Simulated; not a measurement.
# Effective band structure of Li2Ga, part 3 of 3

Aim: the bands of Li2Ga unfolded onto the small cell's zone, to see what the superstructure does to them.

DFT, LDA, plane-wave PAW, default files, scalar-relativistic (the session's first sound run).

So far. Step 2 (Unfolding onto the small cell): At this lattice the functional leaves a pressure of -3.7 GPa, which narrows the bands against the functional's own equilibrium. At the Fermi level the DOS is 1.39 states/eV a cell, and on the broadened curves Ga 4p holds 76 % of the total there.

## Step 3: With r²SCAN

This step: DFT, r2SCAN, plane-wave PAW, default files, scalar-relativistic.

The run is repeated with r²SCAN on the same cell, to see how much the levels hang on the functional.

input.yaml

```yaml
crystal:
  lattice:
    - [2.281, -4.771, 0.0]
    - [2.281, 4.771, 0.0]
    - [0.0, 0.0, 4.364]
  atoms:
    - { symbol: Ga, position: [0.0763, 0.9237, 0.25] }
    - { symbol: Ga, position: [0.9237, 0.0763, 0.75] }
    - { symbol: Li, position: [0.757, 0.243, 0.25] }
    - { symbol: Li, position: [0.243, 0.757, 0.75] }
    - { symbol: Li, position: [0.412, 0.588, 0.25] }
    - { symbol: Li, position: [0.588, 0.412, 0.75] }
kpoints:
  mp_grid: { grid: [8, 8, 8] }
scf:
  occupations: { method: fermi_dirac, width: 0.05 }
  n_extra_bands: 10
hamiltonian:
  xc: r2scan
  pseudopotentials: { kind: paw }
output:
  forces: true
  stress: true
  eigenstates:
    kpoints:
      - [0.0, 0.0, 0.0]
      - [-0.125634, 0.125634, 0.0]
      - [-0.251268, 0.251268, 0.0]
      - [-0.376902, 0.376902, 0.0]
      - [0.497464, -0.497464, 0.0]
      - [0.37183, -0.37183, 0.0]
      # [... 44 more points ...]
      - [0.42358033, -0.06881367, -0.35730267]
      - [0.46510067, -0.02729383, -0.44034283]
    e_range: [-9.0, 4.0]
    unfold: { supercell_matrix: [[-1, 1, -1], [2, 1, 2], [1, 0, -1]] }
```

Launch:

```bash
> dft run input.yaml --threads 4 --pin off --max-ram 10240MiB --backend cpu --events-out ev --progress --plain --runs-dir out
```

Numbers of over 12 decimals in the logs are rounded to 6 here.

What it wrote:

```text
[...]
Crystal: 6 atoms, lattice volume = 94.984 Å³
Basis set: ecut = 500 eV, 2423 PW (Γ), exchange–correlation on 160×160×128 points (64 copies of the dense FFT grid, shifted against one another)
Bands: 29, of which v1, the nominal top of the filled ones, is band 19 counted from 1 (18 counted from 0)
Symmetry: 8 space group operations
[...]
k-points: 105 of 512
[...]
SCF iter   1: F=—  HF=-8402.965534 eV  |F-HF|=—  |Δ(HF+E_count)|=         —  Δρ=7.13e-3  dr2=5.80e-2  dr2_τ=5.66e-3  ethr=1.77e-3  ⟨swp⟩=5.7  Hψ=13293  notcnv=0  defer=96
[...]
SCF iter   8: F=-8402.984079 eV  HF=-8402.984079 eV  |F-HF|=6.22e-9  |Δ(HF+E_count)|=   9.39e-8  Δρ=2.90e-6  dr2=1.67e-8  dr2_τ=4.68e-11  ethr=2.63e-10  ⟨swp⟩=8.8  Hψ=15110  notcnv=0
SCF 1 converged in 8 iterations: F = -8402.984079 eV  dr2 = 1.67e-8
[...]
NSCF: frozen V_eff on 52 k-points
SCF converged after 8 iterations
Free energy (F): -8402.984079 eV
[...]
Internal energy: -8402.967930 eV  (E = F + TS)
E sigma→0 (E₀):  -8402.976004 eV
Entropy (-TS):   -0.016148 eV (-2.691 meV/atom)
Fermi energy:    4.932725 eV
[...]
--- Forces (eV/Å), atoms counted from 1 ---
  atom   1  Ga     0.00000000     0.07179377     0.00000000
  atom   2  Ga    -0.00000000    -0.07179377    -0.00000000
  atom   3  Li     0.00000000    -0.10676016    -0.00000000
  atom   4  Li    -0.00000000     0.10676016     0.00000000
  atom   5  Li    -0.00000000    -0.04131187    -0.00000000
  atom   6  Li     0.00000000     0.04131187     0.00000000
  max |Σ_I F_I| component: 2.08e-17 eV/Å
--- Stress (GPa, compression-positive) ---
       -1.262200       0.000000      -0.000000
        0.000000      -1.370093       0.000000
       -0.000000       0.000000      -1.407727
  P = ⅓ Tr σ = -1.3467 GPa (-13.467 kbar)
--- Band table (eV; the first three rows and the last of 105) ---
  k-point 0: bands = [... 15 lower, 1.8711, 3.5797, 3.9419, 4.5192, 6.0534, 6.9576, 7.7415, 8.2137, ... 6 higher]
  k-point 1: bands = [... 15 lower, 1.4061, 3.5340, 4.0080, 4.6534, 6.1683, 7.6693, 7.7209, 8.0071, ... 6 higher]
  k-point 2: bands = [... 15 lower, 0.3440, 3.6990, 4.1891, 5.0506, 6.4913, 7.3746, 7.4971, 8.6786, ... 6 higher]
  k-point 104: bands = [... 15 lower, -1.4221, 2.1299, 2.1299, 5.5069, 5.5069, 8.2224, 8.2224, 12.4069, ... 6 higher]
```

Wall time 14 s (4 threads of Arm Neoverse V1, shared host); peak memory 0.77 GiB.

Numbers from this step:

* free energy: -8402.9841 eV
* energy at zero smearing: -8402.9760 eV
* smearing term TS: 0.01615 eV
* Fermi energy: 4.933 eV
* pressure: -1.347 GPa

A(k,E), total over k along the path and E. Zero: Fermi level.

Ten even steps from '0' (0.00 eV⁻¹) to '9' (1.33 eV⁻¹), each cell a mean:
```
000001111122000000006214506342
000011012351000000005977105325
000000003000000000001544001200
000000001000000000002032000100
000001003100000000002130001200
000000001300000000000210000400
000011000310000000030110000140
000020000161000000000011000045
000000000034000000110000000015
000000000002100000100000000000
000000000001300001100000000000
000020000000000000100000000000
000110000000000000000000000000
000300000000000000000000000000
001100000000110000000000000000
003000000000000000000000000000
000000000000000000200000000000
000000000000000001100000000000
000000000000100002000000000000
000000000000210013000000000000
022000000000041041000000000000
752000000000016730000000000000
```
Columns: k along the path (Å⁻¹) from 0 to 9.22 (not evenly spaced); rows upwards: E (eV) from -8.7 to 2.90.

Peaks of A(k,E) at the labelled points: for each region the eleven nearest the zero at most, each over 6 % of that point's highest, and the highest may be left out; weight and spread sum the levels within three half widths or 0.3 eV, so near peaks share levels. Peaks of the spectral function:

```
point  weight on  E (eV)  A (1/eV)  weight near the peak  rms spread of levels (eV)
    Γ      total   -8.62     1.707                 0.804                          0
    Γ      total      -1     0.213                 0.101                      0.056
    Γ      total     2.8      0.12                 0.056                          0
    H      total   -5.28     0.078                 0.036                          0
    H      total   -0.34     0.202                 0.094                          0
    H      total    1.66     0.215                 0.132                      0.093
    H      total    2.76     0.222                 0.102                          0
    N      total   -6.26     0.206                 0.169                      0.173
    N      total   -5.92     0.215                 0.169                      0.173
    N      total   -1.32     1.766                 0.908                      0.047
    N      total    2.32     1.453                 0.696                       0.02
    P      total   -1.08     0.166                 0.087                      0.065
    P      total    0.58     0.261                  0.11                          0
    P      total    2.22     1.413                 0.618                      0.072
    P      total    2.66     2.019                 0.892                      0.067
```

Levels are drawn here with a half width of 0.15 eV, so heights of A(k,E) don't compare between steps with other widths.

## Step 4: Outcome

* least gap of the main run, on its meshes and path: under 0.05 eV or none
* weight of the stored levels near the edges (6 eV each way at most) held by levels of under half a state: 45 %, in 4.4 levels a point
* strongest listed peak within 13 eV of the zero, at 1486.7 eV: 7.6 eV binding, mostly Ga 4s
* strongest listed peak within 13 eV of the zero, at 21.2 eV: 1.0 eV binding, mostly Ga 4p

**Reading.** In Li2Ga, 12 % of the unfolded weight of the stored levels near the edges (6 eV each way at most) lies in levels of weight 0.8 or more, which follow one band of the small cell, and 45 % in levels under 0.5; close or degenerate levels can share a band's weight without a visible splitting, and the cell has no clear gap on its mesh. At 21.2 eV the valence spectrum has its highest listed peaks within 10.8 eV at 1.0 eV (Ga 4p) and 2.5 eV (Ga 4p). At 1486.7 eV the valence spectrum has its highest listed peaks within 13 eV at 1.0 eV (Ga 4p), 2.5 eV (Ga 4p) and 7.6 eV (Ga 4s), and the deeper Ga 3d line at 14.4 eV is higher still (without the spin–orbit splitting that a measurement shows). The shell named is the one with most of the intensity, cross sections included, not always the one with most states there. In the main run, from 1486.7 eV towards hard X-rays the Ga 4s share grows by 24 points, as its cross section falls more slowly with photon energy than those of the shells it gains on. Semilocal functionals put filled localised shells such as Ga 3d too near the top of the filled states. The small cell is a construct: the lattice that results if the sites told apart by the superstructure are taken as alike. No such crystal need exist. Point labels of the unfolded spectra are those of the small cell's ideal zone; band tables of other cells use their own zones, and a strained cell shifts the points a little. In an ordered cell, fractional weights come from the new period, which folds the small cell's bands onto each other and mixes them.

[Logs are printed without paths, hosts, clocks, repeated set-up lines and the standing remarks that a program may print on its own settings, such as how far it seeks lower states.]

[Hosts, paths, dates, database ids (printed as entryN), source tags and the programs' standing remarks are cut or masked in the printed files.]

[Maps of the electrostatic potential energy from the program leave out the sawtooth potential of an applied field or a dipole correction, so their vacuum need not be flat; work functions include it.]
